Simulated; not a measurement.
**Diamond (Fd-3m, 2 atoms a cell): the dielectric response by several routes**

Aim: the electronic dielectric constant of Diamond (Fd-3m, 2 atoms a cell) by perturbation theory, a sum over states and the RPA step of G0W0.

Program: an electronic-structure code. Level of theory: linear response on PBE, plane waves, PAW. Results are calculated unless marked as measured.

## 1. The structure

It takes space group Fd-3m (No. 227, cubic). Conventional cell: a = 3.567 Å, b = 3.567 Å, c = 3.567 Å, α = 90.00°, β = 90.00°, γ = 90.00°. Nearest to C lie 4 C at 1.54 Å.

The cell and positions come from the Crystallography Open Database and are kept as given unless a step says otherwise.

## 2. Response to a homogeneous field

The response to a uniform field gives ε∞, a yardstick for the screening that GW builds on its mesh.

This step: dielectric response by perturbation theory, PBE, plane waves, PAW; PAW set soft_1.

Contents of input.yaml:

```yaml
crystal:
  lattice:
    - [0.0, 1.78337, 1.78337]
    - [1.78337, 0.0, 1.78337]
    - [1.78337, 1.78337, 0.0]
  atoms:
    - { symbol: C, position: [0.0, 0.0, 0.0] }
    - { symbol: C, position: [0.25, 0.25, 0.25] }
kpoints:
  mp_grid: { grid: [10, 10, 10] }
hamiltonian:
  xc: pbe
  pseudopotentials: { kind: paw, paw: { folder: soft_1 } }
scf:
  occupations: { method: fixed }
dielectric: {}
```

Run with:

```bash
$ dft run input.yaml --threads 3 --pin off --max-ram 92160MiB --backend cuda --events-out ev --progress --plain --runs-dir out --devices 1 --max-vram 13GiB
```

Numbers of over 12 decimals in the logs are rounded to 6 here.

The log of the run:

```text
GPUs: using 1 of 1 available (devices: 1).
Engine: dft, x86_64-unknown-linux-gnu
Pseudopotentials: kind: paw
Pseudopotential: C, paw, valence charge 4, recommended cutoff 420 eV (normal), soft_1/C.paw
Functional definition: PBE
  parameter kappa = 0.804
  parameter beta = 0.066725
  exchange = pbe_x(kappa = kappa, mu = beta*pi^2/3)
  correlation = pbe_c(beta = beta)
device memory: the entry about to start is reckoned to put 0.9 GiB on a device that reports 62.8 GiB free (of which the cap on the GPU budget leaves the run 13.0 GiB)
GPU FFT provider: cuFFT
GPU libraries: cuBLAS 13.8.2, cuFFT 12.4.0, cuSOLVER 12.3.4
Crystal: 2 atoms, lattice volume = 11.344 Å³
Basis set: ecut = 420 eV, 229 PW (Γ), exchange–correlation on 40×40×40 points (8 copies of the dense FFT grid, shifted against one another)
Bands: 8, of which v1, the nominal top of the filled ones, is band 4 counted from 1 (3 counted from 0)
Symmetry: 48 space group operations
k-points: 102 of 1000 (irreducible under 8 space group operations, time reversal used)
Non-local potential: C, projectors of the file, l = 0: 2, l = 1: 2, l = 2: 1
PAW form: soft (Blöchl's): semilocal exchange-correlation on the pseudo side does not see the compensation charge
PAW one-centre angular grid: C, 110 points (default); XC on 64 Gauss nodes
Initial density: superposition of atomic densities (chi_scale 0.1, normalization cell)
Initial wavefunctions: pseudopotential atomic-orbital guess
GPU buffer pool allocated for 8000 grid points (all kernels)
GPU transforms: local potential and band sums: pruned to the plane-wave sphere, on 18×18×18
Functional: x = pbe(κ = 0.804, μ = 0.219515), c = pbe(β = 0.066725)
SCF iter   1: F=—  HF=-502.168009 eV  |F-HF|=—  |Δ(HF+E_count)|=         —  Δρ=1.39e-1  dr2=1.54e0  ethr=3.10e-3  ⟨swp⟩=4.0  Hψ=4836  notcnv=0  defer=159
preconditioner: auto → none  [insulator: Δε(μ)=4.847 eV  Ē_g=19.616 eV  n_scr=0 (ndim 8)  ℏωp=31.2 eV  f_vac=0.000  ε∞_Penn≈3.5]
SCF iter   2: F=—  HF=-501.665978 eV  |F-HF|=—  |Δ(HF+E_count)|=   5.02e-1  Δρ=5.56e-2  dr2=2.18e-1  ethr=3.10e-3  ⟨swp⟩=2.7  Hψ=2226  notcnv=0  defer=160
SCF iter   3: F=—  HF=-501.613838 eV  |F-HF|=—  |Δ(HF+E_count)|=   5.21e-2  Δρ=5.95e-3  dr2=1.30e-3  ethr=2.72e-3  ⟨swp⟩=3.0  Hψ=1447  notcnv=0  defer=185
SCF iter   4: F=—  HF=-501.614340 eV  |F-HF|=—  |Δ(HF+E_count)|=   5.02e-4  Δρ=2.74e-4  dr2=3.55e-6  ethr=1.62e-5  ⟨swp⟩=2.9  Hψ=1268  notcnv=0  defer=199
SCF iter   5: F=—  HF=-501.614354 eV  |F-HF|=—  |Δ(HF+E_count)|=   1.39e-5  Δρ=3.57e-5  dr2=3.48e-8  ethr=4.44e-8  ⟨swp⟩=2.1  Hψ=1219  notcnv=0  defer=14
SCF iter   6: F=—  HF=-501.614359 eV  |F-HF|=—  |Δ(HF+E_count)|=   4.67e-6  Δρ=3.53e-6  dr2=4.73e-10  ethr=4.35e-10  ⟨swp⟩=2.1  Hψ=1198  notcnv=0
SCF iter   7: F=-501.614359 eV  HF=-501.614359 eV  |F-HF|=8.53e-13  |Δ(HF+E_count)|=  7.17e-11  Δρ=7.07e-7  dr2=2.06e-11  ethr=1.25e-12  ⟨swp⟩=3.0  Hψ=2884  notcnv=0
SCF 1 converged in 7 iterations: F = -501.614359 eV  dr2 = 2.06e-11
  greatest PAW one-centre occupation: 0.646 electrons in one spin orbital (limit 2), on the C atom at site 1 (counted from 0), in its partial waves of l = 0
the response reads at least the filled bands of the reference SCF and the lowest empty band at each k-point, and that SCF's band table does not vouch for those bands. The notice of the band table in this run's record says why
device memory: the entry about to start is reckoned to put 0.2 GiB on a device that reports 60.3 GiB free (of which the cap on the GPU budget leaves the run 13.0 GiB)
NSCF: frozen V_eff on 1 k-points
device memory: the entry about to start is reckoned to put 0.2 GiB on a device that reports 60.4 GiB free (of which the cap on the GPU budget leaves the run 13.0 GiB)
NSCF: frozen V_eff on 1 k-points
device memory: the entry about to start is reckoned to put 0.1 GiB on a device that reports 60.0 GiB free (of which the cap on the GPU budget leaves the run 13.0 GiB)
device memory: the entry about to start is reckoned to put 0.6 GiB on a device that reports 59.7 GiB free (of which the cap on the GPU budget leaves the run 13.0 GiB)
DFPT response loops at Γ: preconditioner auto → none (the input reference at scf.mixing.eps_inf says where Resta's filter doesn't serve); β = 0.50; Broyden in place of MSR1
── the response to a field inside a basis, on 10×10×10 k-points: an SCF that follows is theirs, and a resumed run solves both again ──
device memory: the entry about to start is reckoned to put 0.1 GiB on a device that reports 64.7 GiB free (of which the cap on the GPU budget leaves the run 13.0 GiB)
GPU FFT provider: cuFFT
GPU libraries: cuBLAS 13.8.2, cuFFT 12.4.0, cuSOLVER 12.3.4
Bands: 5, of which v1, the nominal top of the filled ones, is band 4 counted from 1 (3 counted from 0)
k-points: 110 of 1000 (irreducible under 12 space group operations)
Initial density: handed on by an earlier stage of this run
Initial wavefunctions: pseudopotential atomic-orbital guess (no wavefunctions were taken with the density)
GPU buffer pool allocated for 8000 grid points (all kernels)
GPU transforms: band sums: pruned to the plane-wave sphere, on 18×18×18
Eigensolver: Dense (110 Hₖ)
SCF iter   1: F=—  HF=-501.616579 eV  |F-HF|=—  |Δ(HF+E_count)|=         —  Δρ=4.20e-4  dr2=2.53e-6  ethr=1.00e-1
preconditioner: auto → none  [insulator: Δε(μ)=4.457 eV  Ē_g=15.995 eV  n_scr=0 (ndim 8)  ℏωp=31.2 eV  f_vac=0.000  ε∞_Penn≈4.8]
SCF iter   2: F=—  HF=-501.616583 eV  |F-HF|=—  |Δ(HF+E_count)|=   4.03e-6  Δρ=2.12e-4  dr2=6.10e-7  ethr=3.17e-8
SCF iter   3: F=-501.616584 eV  HF=-501.616584 eV  |F-HF|=2.90e-9  |Δ(HF+E_count)|=   1.53e-6  Δρ=9.02e-6  dr2=1.44e-9  ethr=7.63e-9
SCF 1 converged in 3 iterations: F = -501.616584 eV  dr2 = 1.44e-9
device memory: the entry about to start is reckoned to put 0.1 GiB on a device that reports 62.8 GiB free (of which the cap on the GPU budget leaves the run 13.0 GiB)
device memory: the entry about to start is reckoned to put 0.2 GiB on a device that reports 62.3 GiB free (of which the cap on the GPU budget leaves the run 13.0 GiB)
DFPT response loops at Γ: mixed as the last ones told, above
SCF converged after 7 iterations
Free energy (F): -501.614359 eV
Harris-Foulkes:  -501.614359 eV  (|F-HF|=8.53e-13)
Internal energy: -501.614359 eV  (E = F + TS)
E sigma→0 (E₀):  -501.614359 eV
Fermi energy:    13.347145 eV
--- Per-component energies (eV) ---
  E_band       = 34.935119
  E_kinetic    = 179.779738
  E_local      = -110.385414  (includes V_loc(G=0)·N_el)
  E_nonlocal   = 45.824016
  E_hartree    = 26.463522
  E_xc         = -95.426285
  E_vxc        = -117.854979  (∫ρ·V_xc dr)
  E_paw        = -199.908616  (= ΣΔE_a)
  E_vpaw       = -15.355304  (= ΣTr[D̂ρ^β])
  E_aug_tail   = 0.000043  (compensation charges beyond the density's cutoff)
  E_ewald      = -347.961363
  E_smearing   = -0.000000  (= −TS)
  E_closure    = 0.000000  (closes the sum)
  Σ components = -501.614359   (vs F -501.614359, Δ=0.00e0)
--- Band table (eV; the first three rows and the last of 102) ---
  k-point 0: bands = ["-8.1404", "13.3471", "13.3471", "13.3471", "18.9394", "18.9394", "18.9394", "26.5975"]
  k-point 1: bands = ["-7.8635", "11.6710", "12.9002", "12.9002", "19.5249", "19.5249", "19.8802", "26.8377"]
  k-point 2: bands = ["-7.0379", "8.4648", "12.0216", "12.0216", "20.6542", "20.6542", "21.0784", "27.5067"]
  k-point 101: bands = ["1.2671", "1.2671", "5.2179", "5.2179", "22.7204", "22.7204", "26.8155", "26.8156"]
--- Dielectric response (ions clamped): 3 representative field directions + reference, inside a basis on a mesh of 1000 k-points (Σ response iterations 12) ---
  ε∞ (high-frequency dielectric tensor):
        5.844115     0.000000    -0.000000
        0.000000     5.844115    -0.000000
       -0.000000    -0.000000     5.844115
  Born effective charges Z* (e; rows j = field, columns β = displacement):
    site 0:
         0.00000    0.00000    0.00000
        -0.00000    0.00000    0.00000
        -0.00000    0.00000    0.00000
    site 1:
         0.00000   -0.00000   -0.00000
         0.00000    0.00000   -0.00000
         0.00000   -0.00000    0.00000
  Z* charge neutrality: 5.942e-4 e pre-enforcement
  solved inside a basis spanned on kpoints, on 10×10×10 k-points, its susceptibility summed on 14×14×14: ε∞ is read to err by 1.6e-2, Z* by 4.4e-3 e (field_mesh: kpoints solves on kpoints)
```

Wall time 16 s (1 × NVIDIA H100 80GB HBM3 (shared by 6 runs) with 3 threads of AMD EPYC 7R13 (Zen 3), shared host); peak memory 0.97 GiB; 21 s of CPU time.

Reading the cycles: dr2 is the Hartree energy of the density residual (eV), the measure of convergence; HF is the Harris–Foulkes estimate of the energy, which meets the free energy F at convergence.

This step gave:

```yaml
stated_error_of_eps_infinity: 0.016
```

One over ε∞ averages 0.17, somewhat under the quarter of exact exchange in PBE0.

High-frequency dielectric tensor:

```
5.84 0.00 0.00
0.00 5.84 0.00
0.00 0.00 5.84
```

The Born effective charge vanishes on all sites.

## 3. Independent-particle spectrum

The independent-particle spectrum shows where the oscillator strength lies, before excitons and local fields.

This step: independent-particle optics on PBE, plane waves, PAW; PAW set soft_1.

input.yaml, the sections that differ from step 2:

```yaml
kpoints:
  mp_grid: { grid: [12, 12, 12] }
scf:
  occupations: { method: fixed }
  n_extra_bands: 12
output:
  optics: { e_range: [0, 25], de: 0.1, sigma: 0.2 }
# crystal, hamiltonian: as in step 2
# dielectric: removed
```

The log of the run:

```text
[...]
GPUs: using 1 of 1 available (devices: 1).
[...]
GPU FFT provider: cuFFT
GPU libraries: cuBLAS 13.8.2, cuFFT 12.4.0, cuSOLVER 12.3.4
Crystal: 2 atoms, lattice volume = 11.344 Å³
Basis set: ecut = 420 eV, 229 PW (Γ)
Bands: 16, of which v1, the nominal top of the filled ones, is band 4 counted from 1 (3 counted from 0)
Symmetry: 48 space group operations
[...]
k-points: 72 of 1728
[...]
GPU buffer pool allocated for 5832 grid points (all kernels)
[...]
SCF iter   1: F=—  HF=-502.168202 eV  |F-HF|=—  |Δ(HF+E_count)|=         —  Δρ=1.39e-1  dr2=1.55e0  ethr=3.10e-3  ⟨swp⟩=4.0  Hψ=4850  notcnv=0  defer=674
[...]
SCF iter   8: F=-501.614535 eV  HF=-501.614535 eV  |F-HF|=0.00e0  |Δ(HF+E_count)|=  6.93e-12  Δρ=3.15e-8  dr2=5.45e-14  ethr=1.00e-12  ⟨swp⟩=6.9  Hψ=5827  notcnv=0
SCF 1 converged in 8 iterations: F = -501.614535 eV  dr2 = 5.45e-14
[...]
Optics k sum: 0 of 72 k-points
Optics k sum: 4 of 72 k-points
[...]
Optics k sum: 72 of 72 k-points
[...]
SCF converged after 8 iterations
Free energy (F): -501.614535 eV
[...]
Internal energy: -501.614535 eV  (E = F + TS)
E sigma→0 (E₀):  -501.614535 eV
Fermi energy:    13.347128 eV
[...]
--- Band table (eV; the first three rows and the last of 72) ---
  k-point 0: bands = [-8.1404, 13.3471, 13.3471, 13.3471, 18.9394, 18.9394, 18.9394, 26.5975, ... 8 higher]
  k-point 1: bands = [-7.9480, 12.1206, 13.0238, 13.0238, 19.3615, 19.3615, 19.6521, 26.7646, ... 8 higher]
  k-point 2: bands = [-7.3733, 9.5897, 12.3217, 12.3217, 20.2790, 20.2790, 20.7346, 27.2470, ... 8 higher]
  k-point 71: bands = [1.3675, 1.3675, 5.0184, 5.0184, 23.9674, 23.9674, 25.6376, 25.6376, ... 8 higher]
```

Run time: 9 s. Hardware: 1 × NVIDIA H100 80GB HBM3 (shared by 6 runs) with 3 threads; peak memory 0.93 GiB; 8 s of CPU time.

This step gave:

```yaml
eps_infinity_without_local_fields_xx_yy_zz: 5.959, 5.959, 5.959
electrons_in_the_f_sum_xx_yy_zz: 7.189, 7.189, 7.189
bands_in_the_explicit_sum_the_static_value_is_completed_to_all_bands: 16
```

The sum gives ε∞ = 5.96 without local fields.

The ε₂, xx=yy=zz has structure finer than the step of the table below, so its rows give means over 1 eV, whole bins alone (the curve runs from 0 to 25 eV). Peaks (eV: height): 11.1: 28.7.

Independent particles, no local fields, Gaussian width 0.2 eV. Table of ε₂, xx=yy=zz by photon energy; means over each step:

```tsv
photon energy (eV)	ε₂, xx=yy=zz
4	0
5	0.0184
6	1.68
7	3.10
8	4.01
9	5.27
10	7.79
11	20.4
12	12.4
13	7.32
14	5.65
15	4.40
16	3.33
17	2.44
18	1.80
19	1.32
20	1.00
21	0.850
22	1.22
23	1.01
24	0.866
```

The loss function, xx=yy=zz has structure finer than the step of the table below, so its rows give means over 1 eV, whole bins alone (the curve runs from 0 to 25 eV). Peaks (eV: height): 21.3: 0.992.

Independent particles, no local fields, Gaussian width 0.2 eV. The loss function, xx=yy=zz by photon energy; means over each step:

photon energy (eV), loss function, xx=yy=zz and a bar:
```
        4       0.00 
        5       0.00 
        6       0.02 #
        7       0.03 #
        8       0.04 #
        9       0.04 #
       10       0.04 #
       11       0.03 #
       12       0.07 ##
       13       0.10 ###
       14       0.13 ####
       15       0.15 #####
       16       0.17 #####
       17       0.19 ######
       18       0.23 #######
       19       0.29 #########
       20       0.40 #############
       21       0.74 ########################
       22       0.68 ######################
       23       0.75 ########################
       24       0.93 ##############################
```

## 4. RPA screening from the G0W0 run

G0W0 replaces the xc potential by the self-energy, built once from these orbitals. Only a window of levels is corrected, while the sums run over the empty bands that the input names. This step takes PAW set soft_1 files.

This step: G0W0 on PBE, plane waves, PAW; PAW set soft_1.

input.yaml, the sections that differ from step 3:

```yaml
kpoints:
  mp_grid: { grid: [8, 8, 8] }
scf:
  occupations: { method: fixed }
gw:
  n_empty_bands: 72
  ecut_chi: 200.0
  qp_bands: [v2, c2]
  qp_kpoints: band_edges
  screening: { model: contour_deformation }
# crystal, hamiltonian: as in step 3
# output: removed
```

The log of the run:

```text
GPUs: using 1 of 1 available (devices: 1).
[...]
GPU FFT provider: cuFFT
GPU libraries: cuBLAS 13.8.2, cuFFT 12.4.0, cuSOLVER 12.3.4
Crystal: 2 atoms, lattice volume = 11.344 Å³
Basis set: ecut = 420 eV, 229 PW (Γ)
Bands: 8, of which v1, the nominal top of the filled ones, is band 4 counted from 1 (3 counted from 0)
Symmetry: 48 space group operations
[...]
k-points: 29 of 512
[...]
1     6     19.7965   -10.1919    -5.3972   -16.5994  0.8248    20.8116    20.8068  root
[...]
28     3      5.0186   -20.7255     4.0533   -15.4497  0.7895     3.7813     3.7962  root
    28     4      5.0186   -20.7255     4.0533   -15.4497  0.7895     3.7813     3.7962  root
    28     5     23.9675    -7.7279    -6.3137   -14.8953  0.8180    24.8265    24.8213  root
    28     6     23.9675    -7.7279    -6.3137   -14.8953  0.8180    24.8265    24.8213  root
[key lines of the parts left out:]
SCF converged after 5 iterations
Free energy (F): -501.613649 eV
Fermi energy:    13.347481 eV
```

Elapsed: 17 s, on 1 × NVIDIA H100 80GB HBM3 (shared by 6 runs) with 3 threads; peak memory 0.96 GiB.

Numbers from this step:

| Item | Value |
| --- | --- |
| bands summed | 76 |
| RPA ε∞ on this mesh (eigenvalues) | 5.608, 5.608, 5.608 |
| plane waves in the screening matrix | 65 |
| G0W0 gap on the mesh | 5.472 eV |
| k of the valence top | 0, 0, 0 |
| k of the conduction bottom | 0, 0.375, 0.375 |
| starting gap on the mesh | 4.141 eV |
| least direct G0W0 gap on the computed points | 7.338 eV |

The gap on the mesh goes from 4.14 eV to 5.47 eV, a correction of +1.33 eV. Between the two edge states, bare exchange in place of the xc potential would open the gap by 7.80 eV, and correlation takes back 6.47 eV.

Mean over the mesh in bins of 0.25 1/Å. The static inverse dielectric function, diagonal by length of q+G:

```tsv
length of q+G (Å⁻¹)	static inverse dielectric function, diagonal
0.51	0.217
0.74	0.251
1.00	0.296
1.26	0.347
1.51	0.395
1.75	0.446
2.00	0.495
2.27	0.548
2.53	0.593
2.75	0.631
2.99	0.668
3.24	0.705
3.49	0.739
3.76	0.770
4.01	0.797
4.24	0.820
4.49	0.842
4.75	0.863
5.01	0.882
5.26	0.899
5.50	0.914
5.75	0.928
5.99	0.941
6.25	0.952
6.51	0.962
6.75	0.969
7.00	0.975
7.19	0.979
```

## 5. The values together

Times are wall times on 1 × NVIDIA H100 80GB HBM3 (shared by 6 runs) with 3 threads of AMD EPYC 7R13 (Zen 3), shared host, good to a factor of about two.

```tsv
method	mesh	ε∞, low	middle	high	mean	time
perturbation theory (local fields and xc kernel)	10×10×10 (response on 1000 points)	5.84	5.84	5.84	5.84	16 s
sum over states (no local fields)	12×12×12	5.96	5.96	5.96	5.96	9 s
RPA with local fields, on the GW mesh	8×8×8	5.61	5.61	5.61	5.61	17 s
```

## 6. Summary of results

```
perturbation theory (local fields and xc kernel) : 5.84, 5.84, 5.84
sum over states (no local fields)                : 5.96, 5.96, 5.96
RPA with local fields, on the GW mesh            : 5.61, 5.61, 5.61
```

What this shows: The ε₂, xx=yy=zz has its highest peak at 11.1 eV. The loss function, xx=yy=zz has a distinct peak at 21.3 eV. The sum without local fields gives 5.96 in the mean against 5.84 by perturbation theory; local fields lower ε∞ and the xc kernel gives part of it back, though the sum also carries the error of its own mesh. The RPA values on the 8×8×8 mesh average 0.96 times those of perturbation theory (means 5.61 and 5.84). Without the xc kernel RPA should lie a little lower, as the mean does. PBE usually puts the gap too low, which tends to raise ε∞. Ions are clamped, so the lattice part of the static constant is not in these numbers.

[Paths, hosts, dates, memory and timing lines, banners, echoed tables and standing remarks are left out of the program output.]

[Logs are printed without paths, hosts, clocks, repeated set-up lines and the standing remarks that a program may print on its own settings, such as how far it seeks lower states.]

[Runs of the session that timed out or met a known fault of the program may be left out.]

[Cells called generated may have been cut or substituted from an entry of the Crystallography Open Database or the Materials Project.]

[Hosts, paths, dates, database ids (printed as entryN), source tags and the programs' standing remarks are cut or masked in the printed files.]
